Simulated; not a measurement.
# Doping TiC (Fm-3m) with electrons and holes, part 5 of 7

How do λ and ρ of TiC (Fm-3m) move with the band filling?

DFT PBE, scalar-relativistic, plane waves, PAW; PAW set soft_1.

So far, coupling constant λ: step 3 (electron–phonon run: q 4×4×4, k 12×12×12, scattering …) 0.207; step 4 (added electrons per cell -0.1) 0.174; step 5 (added electrons per cell 0.1) 0.264; step 6 (added electrons per cell -0.2) 0.228; step 7 (added electrons per cell 0.2) 0.338. Also resistivity at 300 K (μΩ cm): step 3 14.3; step 4 9.90; step 5 14.0; step 6 7.06; step 7 14.2. The relaxed cell has a = 4.333 Å (conventional setting).

## 8. Electron–phonon run: 0.05 holes added a cell on a uniform background

Added charge moves the Fermi level through the bands.

Contents of input.yaml:

```yaml
crystal:
  lattice:
    - [0.0, 2.1662575828, 2.1662575828]
    - [2.1662575828, 0.0, 2.1662575828]
    - [2.1662575828, 2.1662575828, 0.0]
  atoms:
    - { symbol: Ti, position: [0.0, 0.0, 0.0] }
    - { symbol: C, position: [0.5, 0.5, 0.5] }
total_charge: 0.05
kpoints:
  mp_grid: { grid: [12, 12, 12] }
hamiltonian:
  xc: pbe
  pseudopotentials: { kind: paw, paw: { folder: soft_1 } }
scf:
  occupations: { method: methfessel_paxton, width: 0.2 }
output:
  eigenvalues: true
phonons:
  method: dfpt
  qmesh: [4, 4, 4]
  temperatures: { t_max: 1000, t_step: 50 }
  qpath:
    path:
      - [[0.0, 0.0, 0.0], [0.5, 0.0, 0.5], [0.625, 0.25, 0.625]]
      - [[0.375, 0.375, 0.75], [0.0, 0.0, 0.0], [0.5, 0.5, 0.5], [0.5, 0.25, 0.75], [0.5, 0.0, 0.5]]
    npoints: 10
  electrical_resistivity:
    mesh: [16, 16, 16]
    temperatures: [50.0, 80.0, 100.0, 150.0, 200.0, 273.0, 300.0, 400.0, 500.0, 600.0]
  superconductivity: { mesh: [16, 16, 16], eliashberg_equations: false }
```

The run is started by

```console
> dft run input.yaml --threads 8 --pin off --max-ram 20480MiB --backend cpu --events-out ev --progress --plain --runs-dir out
```

Numbers of over 12 decimals in the logs are rounded to 6 here.

What it wrote:

```text
[...]
Crystal: 2 atoms, lattice volume = 20.331 Å³
Basis set: ecut = 420 eV, 411 PW (Γ), exchange–correlation on 48×48×48 points (8 copies of the dense FFT grid, shifted against one another)
Bands: 12, of which v1, the nominal top of the filled ones, is band 8 counted from 1 (7 counted from 0)
Symmetry: 48 space group operations
k-points: 72 of 1728
[...]
SCF iter   1: F=—  HF=-2753.904642 eV  |F-HF|=—  |Δ(HF+E_count)|=         —  Δρ=1.33e-1  dr2=4.75e0  ethr=3.10e-3  ⟨swp⟩=4.2  Hψ=4006  notcnv=0
[...]
SCF iter   9: F=-2753.001287 eV  HF=-2753.001287 eV  |F-HF|=4.55e-13  |Δ(HF+E_count)|=  5.00e-12  S|Δr|=    0.00e0  Δρ=1.33e-8  dr2=3.59e-14  ethr=1.00e-12  ⟨swp⟩=4.9  Hψ=3037  notcnv=0
SCF 1 converged in 9 iterations: F = -2753.001287 eV  dr2 = 3.59e-14
[...]
SCF iter   1: F=—  HF=-2753.904642 eV  |F-HF|=—  |Δ(HF+E_count)|=         —  Δρ=1.33e-1  dr2=4.75e0  ethr=3.10e-3  ⟨swp⟩=4.2  Hψ=4006  notcnv=0
[...]
SCF iter   9: F=-2753.001287 eV  HF=-2753.001287 eV  |F-HF|=9.09e-13  |Δ(HF+E_count)|=  5.00e-12  S|Δr|=    0.00e0  Δρ=1.54e-8  dr2=5.23e-14  ethr=1.00e-12  ⟨swp⟩=2.0  Hψ=1722  notcnv=0
SCF 2 converged in 9 iterations: F = -2753.001287 eV  dr2 = 5.23e-14
[...]
SCF converged after 9 iterations
[...]
Free energy (F): -2753.001287 eV
[...]
Internal energy: -2753.002184 eV  (E = F + TS)
E sigma→0 (E₀):  -2753.001512 eV
Entropy (-TS):   0.000896 eV (0.448 meV/atom)
Fermi energy:    14.399856 eV
[...]
--- Band table (eV; the first three rows and the last of 72) ---
  k-point 0: bands = [... 4 lower, 2.2325, 15.3145, 15.3145, 15.3145, 16.2886, 16.2886, 16.2886, 16.3294]
  k-point 1: bands = [... 4 lower, 2.3887, 14.6029, 14.8661, 14.8661, 15.6281, 15.6281, 16.6460, 17.6647]
  k-point 2: bands = [... 4 lower, 2.8400, 13.3155, 13.8126, 13.8126, 15.9043, 15.9043, 17.0566, 19.0838]
  k-point 71: bands = [... 4 lower, 5.0911, 11.4823, 11.4823, 11.9119, 17.4039, 17.4039, 18.1321, 19.7108]
[...]
ASR residual: 7.333e-6 → 0.000e0 eV/Å²; symmetrization residual: 3.874e-8 eV/Å²
  ASR residual per site (eV/Å²): 7.33e-6 5.71e-6
  Γ frequencies (cm⁻¹): 0.00 0.00 0.00 516.12 516.12 516.12
--- Phonons (arbitrary-q DFPT): 8 irreducible q on the 4×4×4 mesh ---
[...]
interpolated dispersion: 62 rows × 6 modes
[...]
--- Electrical resistivity: potentials and phonons of a 4×4×4 supercell ---
[...]
at the Fermi level of each mesh (of a tensor a third of its trace):
[...]
16×16×16                     0.1199              3.4083    0.1552    0.1578          50.649
          8×8×8                     0.1577              3.1707    0.1798    0.1945          50.889
          4×4×4                     0.1342              2.5746    0.1504    0.1411          53.762
  resistivity on the deck's mesh, µΩ·cm:
[...]
50.00     4.8755e-2              no     4.8755e-2     4.8755e-2     4.8755e-2       7.4848e-2         6.4552e-2
     80.00     2.8286e-1              no     2.8286e-1     2.8286e-1     2.8286e-1       3.9715e-1         3.1560e-1
    100.00     6.0749e-1              no     6.0749e-1     6.0749e-1     6.0749e-1       8.1123e-1         6.4887e-1
    150.00      2.1348e0              no      2.1348e0      2.1348e0      2.1348e0        2.6394e0          2.1989e0
    200.00      4.6398e0              no      4.6398e0      4.6398e0      4.6398e0        5.3985e0          4.7376e0
    273.00      9.3521e0              no      9.3521e0      9.3521e0      9.3521e0        1.0235e1          9.4834e0
    300.00      1.1232e1              no      1.1232e1      1.1232e1      1.1232e1        1.2118e1          1.1367e1
    400.00      1.8283e1              no      1.8283e1      1.8283e1      1.8283e1        1.9157e1          1.8395e1
    500.00      2.5195e1              no      2.5195e1      2.5195e1      2.5195e1        2.6111e1          2.5249e1
    600.00      3.1916e1              no      3.1916e1      3.1916e1      3.1916e1        3.2925e1          3.1885e1
[...]
vibrations of 64 cells: unjudged by the run; compare a larger repeat
[...]
--- Superconductivity: potentials and phonons of a 4×4×4 supercell ---
[...]
mesh         λ    ħω_log (meV)  μ* declared at (meV)
       16×16×16    0.1552          50.649               58.216
          8×8×8    0.1798          50.889               57.834
          4×4×4    0.1504          53.762               59.670
  λ by the species' shares of the modes' patterns: Ti 0.0616, C 0.0936
[...]
0.08      0.000         0.000             -             -             -             -              -
      0.10      0.000         0.000             -             -             -             -              -
      0.12      0.000         0.000             -             -             -             -              -
      0.13      0.000         0.000             -             -             -             -              -
      0.14      0.000         0.000             -             -             -             -              -
      0.16          -             -             -             -             -             -              -
      0.20          -             -             -             -             -             -              -
[...]
vibrations of 64 cells: unjudged by the run; compare a larger repeat
[...]
```

The job ended after 83 s (8 threads of AMD EPYC 9B14 (Zen 4), shared host; peak memory 3.2 GiB; 9.8 min of CPU time).

Numbers from this step:

| Item | Value |
| --- | --- |
| zero point energy | 0.1641 eV/cell |
| highest frequency, solved or plainly interpolated | 715.9 cm⁻¹ |
| Debye temperature (second moment) | 871 K |
| resistivity at 300 K | 11.23 μΩ cm |
| coupling constant λ | 0.1552 |
| density of states at the Fermi level | 0.1199 states/eV a spin and cell |
| log mean phonon energy ħω_log | 50.65 meV |
| transport coupling constant λ_tr | 0.1578, 0.1578, 0.1578 (xx, yy, zz) |
| Drude plasma energy | 3.408, 3.408, 3.408 eV (xx, yy, zz) |
| resistivity times mean free path | 28.02, 28.02, 28.02 × 10⁻¹⁶ Ω m² (xx, yy, zz) |
| second-moment phonon energy ħω₂ | 58.22 meV |
| coupling λ by branch | 0.0241, 0.0178, 0.0156, 0.036, 0.0301, 0.0317 (branches by rank of frequency) |

The Eliashberg function α²F has structure finer than the step of the table below, so its rows give means over 2.5 meV, whole bins alone (the curve runs from 0.347 to 88.4 meV). Peaks (meV: height): α²F 35.69: 0.147, 64.80: 0.430; α²F tr 35.69: 0.120, 64.80: 0.434.

Eliashberg function α²F against phonon energy; means over each step:

```
phonon energy (meV)      α²F   α²F tr
                2.5   1.3e-5        0
                5.0   2.1e-4   7.0e-5
                7.5  0.00102   4.7e-4
               10.0  0.00190  0.00117
               12.5  0.00305  0.00239
               15.0  0.00410  0.00372
               17.5  0.00563  0.00577
               20.0  0.00741  0.00804
               22.5  0.00915   0.0102
               25.0   0.0110   0.0127
               27.5   0.0145   0.0167
               30.0   0.0217   0.0245
               32.5   0.0395   0.0407
               35.0   0.0954   0.0820
               37.5   0.0530   0.0436
               40.0   0.0328   0.0292
               42.5   0.0256   0.0253
               45.0   0.0342   0.0288
               47.5   0.0120  0.00729
               50.0  0.00250  0.00179
               52.5   1.5e-5   1.5e-5
               55.0        0        0
               57.5        0        0
               60.0        0        0
               62.5    0.218    0.190
               65.0    0.361    0.353
               67.5    0.185    0.183
               70.0    0.137    0.161
               72.5    0.137    0.163
               75.0    0.105    0.142
               77.5   0.0874    0.125
               80.0   0.0812    0.104
               82.5   0.0260   0.0273
               85.0  0.00464  0.00451
```

Resistivity, by row:

```
T (K)  ρ_xx (μΩ cm)     ρ_yy     ρ_zz  ρ by Ziman's lowest order, mean  ρ by relaxation times, mean  within 2 % of the coarser mesh
   50       0.04876  0.04876  0.04876                          0.07485                      0.06455                              no
   80        0.2829   0.2829   0.2829                           0.3972                       0.3156                              no
  100        0.6075   0.6075   0.6075                           0.8112                       0.6489                              no
  150         2.135    2.135    2.135                            2.639                        2.199                              no
  200          4.64     4.64     4.64                            5.398                        4.738                              no
  273         9.352    9.352    9.352                            10.24                        9.483                              no
  300         11.23    11.23    11.23                            12.12                        11.37                              no
  400         18.28    18.28    18.28                            19.16                         18.4                              no
  500          25.2     25.2     25.2                            26.11                        25.25                              no
  600         31.92    31.92    31.92                            32.93                        31.88                              no
```

By its own test the run is not converged in the mesh. λ = 0.155 and 11.2 μΩ cm at 300 K, against 0.207 and 14.3 in the neutral cell (-25.2 % and -21.2 %). The run's own test puts 26 % between its two finest meshes on the component of the resistivity at 300 K that moves most, more than that change; on the next coarser mesh the mean ρ changes by -16.6 % between the two runs, against -21.2 % on the finest. By the run's own test λ moves by 16 % between its two finest scattering meshes.

## 9. Coupling and resistivity: 0.05 electrons added a cell on a uniform background

Added charge moves the Fermi level through the bands.

input.yaml, as its differences from that of step 8:

```diff
@@ -8,3 +8,3 @@
     - { symbol: C, position: [0.5, 0.5, 0.5] }
-total_charge: 0.05
+total_charge: -0.05
 kpoints:
```

What it wrote:

```text
[...]
Crystal: 2 atoms, lattice volume = 20.331 Å³
Basis set: ecut = 420 eV, 411 PW (Γ), exchange–correlation on 48×48×48 points (8 copies of the dense FFT grid, shifted against one another)
Bands: 13, of which v1, the nominal top of the filled ones, is band 8 counted from 1 (7 counted from 0)
Symmetry: 48 space group operations
k-points: 72 of 1728
[...]
SCF iter   1: F=—  HF=-2752.759015 eV  |F-HF|=—  |Δ(HF+E_count)|=         —  Δρ=1.52e-1  dr2=6.16e0  ethr=3.10e-3  ⟨swp⟩=4.4  Hψ=4366  notcnv=0
[...]
SCF iter  10: F=-2751.538489 eV  HF=-2751.538489 eV  |F-HF|=1.82e-12  |Δ(HF+E_count)|=  2.73e-12  S|Δr|=    0.00e0  Δρ=6.55e-8  dr2=9.25e-13  ethr=1.00e-12  ⟨swp⟩=7.6  Hψ=3729  notcnv=0
SCF 1 converged in 10 iterations: F = -2751.538489 eV  dr2 = 9.25e-13
[...]
SCF iter   1: F=—  HF=-2752.759015 eV  |F-HF|=—  |Δ(HF+E_count)|=         —  Δρ=1.52e-1  dr2=6.16e0  ethr=3.10e-3  ⟨swp⟩=4.4  Hψ=4366  notcnv=0
[...]
SCF iter  10: F=-2751.538489 eV  HF=-2751.538489 eV  |F-HF|=1.82e-12  |Δ(HF+E_count)|=  2.73e-12  S|Δr|=    0.00e0  Δρ=6.54e-8  dr2=9.20e-13  ethr=1.00e-12  ⟨swp⟩=2.0  Hψ=1801  notcnv=0
SCF 2 converged in 10 iterations: F = -2751.538489 eV  dr2 = 9.20e-13
[...]
SCF converged after 10 iterations
[...]
Free energy (F): -2751.538489 eV
[...]
Internal energy: -2751.537197 eV  (E = F + TS)
E sigma→0 (E₀):  -2751.538166 eV
Entropy (-TS):   -0.001292 eV (-0.646 meV/atom)
Fermi energy:    14.780167 eV
[...]
--- Band table (eV; the first three rows and the last of 72) ---
  k-point 0: bands = [... 4 lower, 2.2107, 15.3096, 15.3096, 15.3096, 16.2987, 16.2987, 16.2987, 16.3441, ... 1 higher]
  k-point 1: bands = [... 4 lower, 2.3676, 14.5973, 14.8690, 14.8690, 15.6306, 15.6306, 16.6538, 17.6809, ... 1 higher]
  k-point 2: bands = [... 4 lower, 2.8207, 13.3052, 13.8157, 13.8157, 15.9063, 15.9063, 17.0624, 19.1048, ... 1 higher]
  k-point 71: bands = [... 4 lower, 5.0915, 11.4593, 11.4593, 11.9069, 17.4136, 17.4136, 18.1525, 19.7438, ... 1 higher]
[...]
ASR residual: 3.117e-5 → 0.000e0 eV/Å²; symmetrization residual: 3.285e-8 eV/Å²
  ASR residual per site (eV/Å²): 3.12e-5 6.63e-6
  Γ frequencies (cm⁻¹): 0.00 0.00 0.00 520.01 520.01 520.01
--- Phonons (arbitrary-q DFPT): 8 irreducible q on the 4×4×4 mesh ---
[...]
interpolated dispersion: 62 rows × 6 modes
[...]
--- Electrical resistivity: potentials and phonons of a 4×4×4 supercell ---
[...]
at the Fermi level of each mesh (of a tensor a third of its trace):
[...]
16×16×16                     0.1554              3.8059    0.2335    0.2569          47.833
          8×8×8                     0.1493              3.3262    0.2143    0.2277          48.720
          4×4×4                    11.3014              2.2052    0.3020   20.1981          49.214
  resistivity on the deck's mesh, µΩ·cm:
[...]
50.00     6.6440e-2              no     6.6440e-2     6.6440e-2     6.6440e-2       1.3106e-1         7.3315e-2
     80.00     4.3443e-1             yes     4.3443e-1     4.3443e-1     4.3443e-1       6.7111e-1         4.1980e-1
    100.00     9.3016e-1              no     9.3016e-1     9.3016e-1     9.3016e-1        1.3011e0         8.7386e-1
    150.00      3.0427e0              no      3.0427e0      3.0427e0      3.0427e0        3.7816e0          2.8176e0
    200.00      6.2242e0              no      6.2242e0      6.2242e0      6.2242e0        7.2315e0          5.7505e0
    273.00      1.1970e1              no      1.1970e1      1.1970e1      1.1970e1        1.3040e1          1.1012e1
    300.00      1.4230e1              no      1.4230e1      1.4230e1      1.4230e1        1.5268e1          1.3073e1
    400.00      2.2625e1              no      2.2625e1      2.2625e1      2.2625e1        2.3510e1          2.0722e1
    500.00      3.0764e1              no      3.0764e1      3.0764e1      3.0764e1        3.1594e1          2.8148e1
    600.00      3.8620e1              no      3.8620e1      3.8620e1      3.8620e1        3.9510e1          3.5329e1
[...]
vibrations of 64 cells: unjudged by the run; compare a larger repeat
[...]
--- Superconductivity: potentials and phonons of a 4×4×4 supercell ---
[...]
mesh         λ    ħω_log (meV)  μ* declared at (meV)
       16×16×16    0.2335          47.833               56.039
          8×8×8    0.2143          48.720               56.511
          4×4×4    0.3020          49.214               56.544
  λ by the species' shares of the modes' patterns: Ti 0.1030, C 0.1305
[...]
0.08      0.055         0.055             -             -             -             -              -
      0.10      0.010         0.010             -             -             -             -              -
      0.12      0.001         0.001             -             -             -             -              -
      0.13      0.000         0.000             -             -             -             -              -
      0.14      0.000         0.000             -             -             -             -              -
      0.16      0.000         0.000             -             -             -             -              -
      0.20      0.000         0.000             -             -             -             -              -
[...]
vibrations of 64 cells: unjudged by the run; compare a larger repeat
[...]
```

The job ended after 84 s (8 threads; peak memory 3.3 GiB; 9.9 min of CPU time).

This step gave:

```yaml
zero_point_energy: 0.1630 eV/cell
highest_frequency_solved_or_plainly_interpolated: 717.7 cm⁻¹
debye_temperature_second_moment: 867 K
resistivity_at_300_k: 14.23 μΩ cm
coupling_constant_lambda: 0.2335
density_of_states_at_the_fermi_level: 0.1554 states/eV a spin and cell
log_mean_phonon_energy_omega_log: 47.83 meV
transport_coupling_constant_lambda_tr: 0.2569, 0.2569, 0.2569 (xx, yy, zz)
drude_plasma_energy: 3.806, 3.806, 3.806 eV (xx, yy, zz)
resistivity_times_mean_free_path: 21.28, 21.28, 21.28 × 10⁻¹⁶ Ω m² (xx, yy, zz)
second_moment_phonon_energy_omega: 56.04 meV
coupling_lambda_by_branch: 0.0414, 0.0349, 0.0245, 0.0494, 0.0485, 0.0348 (branches by rank of frequency)
```

The Eliashberg function α²F has structure finer than the step of the table below, so its rows give means over 2.5 meV, whole bins alone (the curve runs from 0.348 to 88.7 meV). Peaks (meV: height): α²F 35.14: 0.253, 63.66: 0.752; α²F tr 35.14: 0.243, 63.66: 0.826.

Eliashberg function α²F against phonon energy; means over each step:

```
phonon energy (meV)      α²F   α²F tr
                2.5        0        0
                5.0   1.3e-4   2.7e-5
                7.5   8.3e-4   3.2e-4
               10.0  0.00218  0.00152
               12.5  0.00541  0.00511
               15.0  0.00933   0.0103
               17.5   0.0139   0.0167
               20.0   0.0180   0.0224
               22.5   0.0209   0.0261
               25.0   0.0253   0.0316
               27.5   0.0312   0.0389
               30.0   0.0431   0.0515
               32.5   0.0693   0.0787
               35.0    0.161    0.161
               37.5   0.0763   0.0797
               40.0   0.0439   0.0397
               42.5   0.0470   0.0456
               45.0   0.0430   0.0422
               47.5   0.0238   0.0216
               50.0  0.00617  0.00627
               52.5   2.1e-4   3.5e-4
               55.0        0   3.5e-6
               57.5        0        0
               60.0        0        0
               62.5    0.253    0.296
               65.0    0.540    0.568
               67.5    0.270    0.294
               70.0    0.211    0.249
               72.5    0.207    0.236
               75.0   0.0865    0.102
               77.5   0.0748   0.0921
               80.0   0.0985    0.116
               82.5   0.0601   0.0668
               85.0   0.0191   0.0235
```

Resistivity, by row:

```
T (K)  ρ_xx (μΩ cm)     ρ_yy     ρ_zz  ρ by Ziman's lowest order, mean  ρ by relaxation times, mean  within 2 % of the coarser mesh
   50       0.06644  0.06644  0.06644                           0.1311                      0.07331                              no
   80        0.4344   0.4344   0.4344                           0.6711                       0.4198                             yes
  100        0.9302   0.9302   0.9302                            1.301                       0.8739                              no
  150         3.043    3.043    3.043                            3.782                        2.818                              no
  200         6.224    6.224    6.224                            7.232                         5.75                              no
  273         11.97    11.97    11.97                            13.04                        11.01                              no
  300         14.23    14.23    14.23                            15.27                        13.07                              no
  400         22.62    22.62    22.62                            23.51                        20.72                              no
  500         30.76    30.76    30.76                            31.59                        28.15                              no
  600         38.62    38.62    38.62                            39.51                        35.33                              no
```

By its own test the run is not converged in the mesh. λ = 0.234 and 14.2 μΩ cm at 300 K, against 0.207 and 14.3 in the neutral cell (+12.6 % and -0.2 %). By the run's own test λ moves by 8 % between its two finest scattering meshes.

(Part 5 of 7 ends here.)

[Logs are printed without paths, hosts, clocks, repeated set-up lines and the standing remarks that a program may print on its own settings, such as how far it seeks lower states.]

[Hosts, paths, dates, database ids (printed as entryN), source tags and the programs' standing remarks are cut or masked in the printed files.]
